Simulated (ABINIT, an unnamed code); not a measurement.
# PbBrCl (P4/nmm): one start, several treatments of the self-energy, part 2 of 2

Aim: compare treatments of exchange, screening and correlation for the gap of PbBrCl (P4/nmm).

ABINIT 10.8.3; LDA and many-body steps on it, plane waves. Known limits of the many-body steps: not at the basis limit; no spin-orbit coupling; coarse k mesh.

So far. Step 5 (G0W0, Engel-Farid plasmon pole): Against G0W0 in ABINIT (2×2×1 mesh, 161 bands, screening to 114.3 eV, Godby-Needs plasmon pole), the gap moves by −0.015 eV. Step 6 (G0W0, Hybertsen-Louie plasmon pole): Against G0W0 in ABINIT (2×2×1 mesh, 161 bands, screening to 114.3 eV, Godby-Needs plasmon pole), the gap moves by +0.087 eV.

## Step 7: One-shot COHSEX

This step: one-shot COHSEX on LDA, plane waves, norm-conserving pseudopotentials.

run.abi

```
acell 3*1.0 Angstrom
rprim 
  4.703055000000 0.000000000000 0.000000000000
  0.000000000000 4.703055000000 0.000000000000
  0.000000000000 0.000000000000 7.902407000000
ntypat 3
znucl 82 35 17
natom 6
typat 1 1 2 2 3 3
xred 
  0.500000000000 0.000000000000 0.766938000000
  0.000000000000 0.500000000000 0.233062000000
  0.000000000000 0.500000000000 0.635174000000
  0.500000000000 0.000000000000 0.364826000000
  0.000000000000 0.000000000000 0.000000000000
  0.500000000000 0.500000000000 0.000000000000
pp_dirpath "pseudos"
pseudos "Pb.upf, Br.upf, Cl.upf"
ecut 34
ngkpt 2 2 1
nshiftk 1
shiftk 0 0 0
kptopt 1
chksymbreak 0
istwfk *1
occopt 1
irdwfk 1
optdriver 4
nband 161
gwcalctyp 7
ecutsigx 34
symsigma 1
nkptgw 3
kptgw 
  0.5000000000 0.5000000000 0.0000000000
  0.5000000000 0.0000000000 0.0000000000
  0.0000000000 0.0000000000 0.0000000000
bdgw 
  45 48
  45 48
  44 49
ecuteps 4.2
irdscr 1
indata_prefix "in"
outdata_prefix "out"
tmpdata_prefix "tmp"
```

The run is started by

```sh
OMP_NUM_THREADS=1 mpirun -n 4 abinit run.abi > log
```

Numbers of over 12 decimals in the logs are rounded to 6 here.

The program printed:

```text
.Version 10.8.3 of ABINIT. v10.8.2 released Aug 2026.

 Symmetries : space group P4/n m m (#129); Bravais tP (primitive tetrag.)
[... echo of the input left out ...]
== DATASET  1 ==================================================================
-   mpi_nproc: 4, omp_nthreads: 1 (-1 if OMP is not activated)

--- !DatasetInfo
iteration_state: {dtset: 1, }
dimensions: {natom: 6, nkpt: 3, mband: 161, nsppol: 1, nspinor: 1, nspden: 1, mpw: 11227, }
cutoff_energies: {ecut:  34.0, pawecutdg:  -1.0, }
[...]
Minimum direct gap =   6.1266 [eV], located at k-point      :   0.5000  0.0000  0.0000
   Fundamental gap    =   6.0510 [eV], Top of valence bands at :   0.5000  0.5000  0.0000
                                       Bottom of conduction at :   0.5000  0.0000  0.0000

== END DATASET(S) ==============================================================
================================================================================

 -outvars: echo values of variables after computation  --------
           etotal      0.0000000000E+00
            nband         161
             nkpt           3
          spgroup         129
 [... the other variables as echoed above ...]

 Calculation completed.
```

This step gave:

* quasiparticle gap on the points computed: 6.051 eV
* starting gap on the mesh: 3.637 eV
* k of the valence top: 0.5, 0.5, 0
* k of the conduction bottom: 0.5, 0, 0
* least direct quasiparticle gap on the computed points: 6.126 eV

Against G0W0 in ABINIT (2×2×1 mesh, 161 bands, screening to 114.3 eV, Godby-Needs plasmon pole), the gap moves by +0.634 eV.

## Step 8: One-shot Hartree-Fock

This step: one-shot Hartree-Fock on LDA, plane waves, norm-conserving pseudopotentials.

run.abi: that of step 7 with these lines changed.

```diff
@@ -28,4 +28,4 @@
 optdriver 4
-nband 161
-gwcalctyp 7
+nband 50
+gwcalctyp 5
 ecutsigx 34
@@ -41,4 +41,4 @@
   44 49
-ecuteps 4.2
-irdscr 1
+ixc_sigma 40
+fftgw 31
 indata_prefix "in"
```

The program printed:

```text
.Version 10.8.3 of ABINIT. v10.8.2 released Aug 2026.

 Symmetries : space group P4/n m m (#129); Bravais tP (primitive tetrag.)
[... echo of the input left out ...]
== DATASET  1 ==================================================================
-   mpi_nproc: 4, omp_nthreads: 1 (-1 if OMP is not activated)

--- !DatasetInfo
iteration_state: {dtset: 1, }
dimensions: {natom: 6, nkpt: 3, mband: 50, nsppol: 1, nspinor: 1, nspden: 1, mpw: 11227, }
cutoff_energies: {ecut:  34.0, pawecutdg:  -1.0, }
[...]
Minimum direct gap =  11.9566 [eV], located at k-point      :   0.5000  0.0000  0.0000
   Fundamental gap    =  11.9566 [eV], Top of valence bands at :   0.5000  0.0000  0.0000
                                       Bottom of conduction at :   0.5000  0.0000  0.0000

== END DATASET(S) ==============================================================
================================================================================

 -outvars: echo values of variables after computation  --------
           etotal      0.0000000000E+00
            nband          50
             nkpt           3
          spgroup         129
 [... the other variables as echoed above ...]

 Calculation completed.
```

This step gave:

* quasiparticle gap on the points computed: 11.96 eV
* starting gap on the mesh: 3.637 eV
* k of the valence top: 0.5, 0, 0
* k of the conduction bottom: 0.5, 0, 0
* least direct quasiparticle gap on the computed points: 11.96 eV

Against G0W0 in ABINIT (2×2×1 mesh, 161 bands, screening to 114.3 eV, Godby-Needs plasmon pole), the gap moves by +6.540 eV.

## Step 9: Screening, 2×2×1 mesh, 161 bands, screening to 114.3 eV

This step: RPA screening on LDA, plane waves, norm-conserving pseudopotentials.

run.abi: that of step 8 with these lines changed.

```diff
@@ -27,18 +27,14 @@
 irdwfk 1
-optdriver 4
-nband 50
-gwcalctyp 5
-ecutsigx 34
-symsigma 1
-nkptgw 3
-kptgw 
-  0.5000000000 0.5000000000 0.0000000000
-  0.5000000000 0.0000000000 0.0000000000
-  0.0000000000 0.0000000000 0.0000000000
-bdgw 
-  45 48
-  45 48
-  44 49
-ixc_sigma 40
-fftgw 31
+optdriver 3
+nband 161
+ecuteps 4.2
+inclvkb 2
+awtr 1
+symchi 1
+gwcalctyp 2
+nfreqre 16
+freqremax 40 eV
+nfreqim 8
+spmeth 1
+nomegasf 120
 indata_prefix "in"
```

The program printed:

```text
.Version 10.8.3 of ABINIT. v10.8.2 released Aug 2026.

 Symmetries : space group P4/n m m (#129); Bravais tP (primitive tetrag.)
[... echo of the input left out ...]
== DATASET  1 ==================================================================
-   mpi_nproc: 4, omp_nthreads: 1 (-1 if OMP is not activated)

--- !DatasetInfo
iteration_state: {dtset: 1, }
dimensions: {natom: 6, nkpt: 3, mband: 161, nsppol: 1, nspinor: 1, nspden: 1, mpw: 11227, }
cutoff_energies: {ecut:  34.0, pawecutdg:  -1.0, }
electrons: {nelect:   9.20000000E+01, charge:   0.00000000E+00, occopt:   1.00000000E+00, tsmear:   1.00000000E-02, }

 SCREENING: Calculation of the susceptibility and dielectric matrices

 Based on a program developped by R.W. Godby, V. Olevano, G. Onida, and L. Reining.
 Incorporated in ABINIT by V. Olevano, G.-M. Rignanese, and M. Torrent.
.Using double precision arithmetic ; gwpc =  8

[... cell and pseudopotentials left out ...]
--------------------------------------------------------------------------------

 ==== K-mesh for the wavefunctions ====
 Number of points in the irreducible wedge :     3
[... list of points left out ...]
 Together with 16 symmetry operations and time-reversal symmetry
 yields     4 points in the full Brillouin Zone.

 ==== Q-mesh for the screening function ====
 Number of points in the irreducible wedge :     3
[... list of points left out ...]
 Together with 16 symmetry operations and time-reversal symmetry
 yields     4 points in the full Brillouin Zone.

 setmesh: FFT mesh size selected  =    32x   32x   54
          total number of points  =        55296

 vcoul_init : cutoff-mode = AUXILIARY_FUNCTION
 q-points for optical limit:   1
     1)      0.000010    0.000020    0.000030

- screening: taking advantage of time-reversal symmetry
- Maximum band index for partially occupied states nbvw = 46
- Remaining bands to be divided among processors   nbcw = 115
- Number of bands treated by each node ~28

 Number of electrons calculated from density =   92.0000; Expected =   92.0000
 average of density, n =  0.077996
 r_s =    1.4519
 omega_plasma =   26.9396 [eV]

 calculating chi0 at frequencies [eV] :
  1    0.000000E+00    0.000000E+00
  2    2.666667E+00    0.000000E+00
  3    5.333333E+00    0.000000E+00
[...]
23    0.000000E+00    6.861052E+01
 24    0.000000E+00    9.660436E+01

--------------------------------------------------------------------------------
  q-point number  1        q = ( 0.000000, 0.000000, 0.000000) [r.l.u.]
--------------------------------------------------------------------------------
[... chi0 elements left out ...]
  [... further frequencies ...]

 No. of calculated frequencies >  15, stop printing
 For q-point:  0.000010 0.000020 0.000030
  dielectric constant =   6.0701
  dielectric constant without local fields =   7.0028

  Average fulfillment of the sum rule on Im[epsilon] for q-point    1 :     48.94  [%]
[... wings left out ...]
  q-point number  2        q = ( 0.500000, 0.000000, 0.000000) [r.l.u.]
--------------------------------------------------------------------------------
[... chi0 elements left out ...]
  [... further frequencies ...]

 No. of calculated frequencies >  15, stop printing
  Average fulfillment of the sum rule on Im[epsilon] for q-point    2 :     52.22  [%]

 [... 1 further q-points ...]
```

This step gave:

| Item | Value |
| --- | --- |
| ε∞ with local fields, on this mesh, along the program's q direction | 6.070 |
| the same without local fields | 7.003 |
| plasma frequency | 26.94 eV |
| plane waves in the screening matrix | 469 |

## Step 10: G0W0, contour deformation

This step: G0W0 on LDA, plane waves, norm-conserving pseudopotentials.

run.abi: that of step 9 with these lines changed.

```diff
@@ -27,14 +27,18 @@
 irdwfk 1
-optdriver 3
+optdriver 4
 nband 161
+gwcalctyp 2
+ecutsigx 34
+symsigma 1
+nkptgw 3
+kptgw 
+  0.5000000000 0.5000000000 0.0000000000
+  0.5000000000 0.0000000000 0.0000000000
+  0.0000000000 0.0000000000 0.0000000000
+bdgw 
+  45 48
+  45 48
+  44 49
 ecuteps 4.2
-inclvkb 2
-awtr 1
-symchi 1
-gwcalctyp 2
-nfreqre 16
-freqremax 40 eV
-nfreqim 8
-spmeth 1
-nomegasf 120
+irdscr 1
 indata_prefix "in"
```

The program printed:

```text
.Version 10.8.3 of ABINIT. v10.8.2 released Aug 2026.

 Symmetries : space group P4/n m m (#129); Bravais tP (primitive tetrag.)
[... echo of the input left out ...]
== DATASET  1 ==================================================================
-   mpi_nproc: 4, omp_nthreads: 1 (-1 if OMP is not activated)

--- !DatasetInfo
iteration_state: {dtset: 1, }
dimensions: {natom: 6, nkpt: 3, mband: 161, nsppol: 1, nspinor: 1, nspden: 1, mpw: 11227, }
cutoff_energies: {ecut:  34.0, pawecutdg:  -1.0, }
[...]
Minimum direct gap =   5.2959 [eV], located at k-point      :   0.5000  0.0000  0.0000
   Fundamental gap    =   5.2792 [eV], Top of valence bands at :   0.5000  0.5000  0.0000
                                       Bottom of conduction at :   0.5000  0.0000  0.0000

== END DATASET(S) ==============================================================
================================================================================

 -outvars: echo values of variables after computation  --------
           etotal      0.0000000000E+00
            nband         161
             nkpt           3
          spgroup         129
 [... the other variables as echoed above ...]

 Calculation completed.
```

This step gave:

```
G0W0 gap on the points computed              : 5.279 eV
starting gap on the mesh                     : 3.637 eV
k of the valence top                         : 0.5, 0.5, 0
k of the conduction bottom                   : 0.5, 0, 0
least direct G0W0 gap on the computed points : 5.296 eV
```

Against G0W0 in ABINIT (2×2×1 mesh, 161 bands, screening to 114.3 eV, Godby-Needs plasmon pole), the gap moves by −0.138 eV.

## Step 11: Side by side

| run | mesh | bands | screening cutoff (eV) | DFT gap (eV) | gap on the mesh (eV) | direct (eV) | ε∞ used |
| --- | --- | --- | --- | --- | --- | --- | --- |
| G0W0, Godby-Needs plasmon pole | 2×2×1 | 161 | 114.3 | 3.637 | 5.417 | 5.420 | 5.91 |
| G0W0, Engel-Farid plasmon pole | 2×2×1 | 161 | 114.3 | 3.637 | 5.402 | 5.423 | 5.91 |
| G0W0, Hybertsen-Louie plasmon pole | 2×2×1 | 161 | 114.3 | 3.637 | 5.504 | 5.542 | 5.91 |
| one-shot COHSEX | 2×2×1 | 161 | 114.3 | 3.637 | 6.051 | 6.126 | 5.91 |
| one-shot Hartree-Fock | 2×2×1 | - | - | 3.637 | 11.957 | 11.957 | - |
| G0W0, contour deformation | 2×2×1 | 161 | 114.3 | 3.637 | 5.279 | 5.296 | 6.07 |

## Step 12: Outcome

| Quantity | Value |
| --- | --- |
| G0W0, Godby-Needs plasmon pole | 5.417 eV |
| G0W0, Engel-Farid plasmon pole | 5.402 eV |
| G0W0, Hybertsen-Louie plasmon pole | 5.504 eV |
| one-shot COHSEX | 6.051 eV |
| one-shot Hartree-Fock | 11.957 eV |
| G0W0, contour deformation | 5.279 eV |
| known limits | not at the basis limit; no spin-orbit coupling; coarse k mesh |

G0W0, Engel-Farid plasmon pole: −0.015 eV against G0W0, Godby-Needs plasmon pole. G0W0, Hybertsen-Louie plasmon pole: +0.087 eV against G0W0, Godby-Needs plasmon pole. One-shot COHSEX: +0.634 eV against G0W0, Godby-Needs plasmon pole. One-shot Hartree-Fock: +6.540 eV against G0W0, Godby-Needs plasmon pole. G0W0, contour deformation: −0.138 eV against G0W0, Godby-Needs plasmon pole. Bare exchange alone opens the gap to 11.96 eV; against G0W0, correlation takes back 6.54 eV. Static COHSEX lies above G0W0: it lacks the factor Z and overstates the Coulomb hole of the filled states. Bands and cutoff are finite, so the gap is not at the basis limit. The miss can reach some tenths of an eV and take either sign; the mesh is an error of its own. A denser mesh or path gives a starting gap of 2.89 eV: the GW mesh misses a band edge, so its gaps are not the fundamental one. The 2×2×1 mesh is coarse for this cell, which bears on the long-range parts of exchange and screening. Where an edge is built on 6p states of lead, bismuth or thallium, scalar-relativistic gaps usually stand too wide, by a few tenths to over one eV. The many-body steps are scalar-relativistic: spin-orbit coupling is not in them.

[Paths, hosts, dates, memory and timing lines, banners, echoed tables and standing remarks are left out of the program output.]

[Logs are printed without paths, hosts, clocks, repeated set-up lines and the standing remarks that a program may print on its own settings, such as how far it seeks lower states.]

[Runs of the session that timed out or met a known fault of the program may be left out.]

[Hosts, paths, dates, database ids (printed as entryN), source tags and the programs' standing remarks are cut or masked in the printed files.]

[G0W0 gaps are taken among the corrected bands and points alone; a level outside them can change the order at an edge.]

[Where the unnamed code stands beside ABINIT at settings called matched, ABINIT's density can come from a denser mesh and the files from another edition; pairs whose starting gaps differed by over 0.03 eV were left out, so agreement reads better than it is.]
